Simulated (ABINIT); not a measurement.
CaSe (Fm-3m): least direct gap against volume

The cell of CaSe (Fm-3m) is scaled evenly and the response computed anew at each volume, on one mesh.

It takes space group Fm-3m (No. 225, cubic). The conventional cell has a = 5.912 Å, b = 5.912 Å, c = 5.912 Å, α = 90.00°, β = 90.00°, γ = 90.00°. Se on site b has 6 Ca at 2.96 Å as nearest neighbours. Around Ca on site a lie 6 Se at 2.96 Å.

Method: ABINIT 10.8.3, PBE, independent particles, k-mesh 10×10×10, Lorentzian half width 0.04 eV.

Launch of the response step: `optic optic.abi`. The series took 4.3 min in all, its band step included, on 4 threads of Arm Neoverse V2, on a shared host.

```tsv
V/V₀	V (Å³, primitive cell)	least direct gap (eV)
0.94	48.56	2.8635
0.97	50.11	2.9184
1.00	51.66	2.9647
1.03	53.21	3.0040
1.06	54.76	?
```

For small changes the quantity should be close to linear in ln V.

Working, on the rows shown:

| x = ln(V/V₀) | y = least direct gap |
| --- | --- |
| -0.0618754 | 2.8635 |
| -0.0304592 | 2.9184 |
| 0 | 2.9647 |
| 0.0295588 | 3.004 |

Means: x̄ = -0.015694, ȳ = 2.9377. Σ(x − x̄)(y − ȳ) = 0.007136, Σ(x − x̄)² = 0.004645. Slope = 0.007136 / 0.004645 = 1.536; intercept = ȳ − slope · x̄ = 2.9618. The line misses the rows shown by at most 0.0034 eV.

Problem. What does the fit predict for the withheld row, and how well does it do?

Solution. At x = 0.058269 the line gives y = 3.0513 eV. The run gave 3.0368 eV, so the extrapolation is off by 0.014 eV, 8 % of the range in the table. Beyond its data the fit drifts from the curve.

Between the rows on either side of x = 0 the slope is (3.004 − 2.9184) / (0.029559 − (-0.030459)) = 1.426. That is a volume deformation potential of 1.4 eV: the least direct gap on this mesh narrows by 14 meV for each per cent of compression. The cell comes from an older database entry, whose edges can be off by a per cent or so. PBE gaps are as a rule too small. Spin-orbit coupling is left out.

[Logs are printed without paths, hosts, clocks, repeated set-up lines and the standing remarks that a program may print on its own settings, such as how far it seeks lower states.]
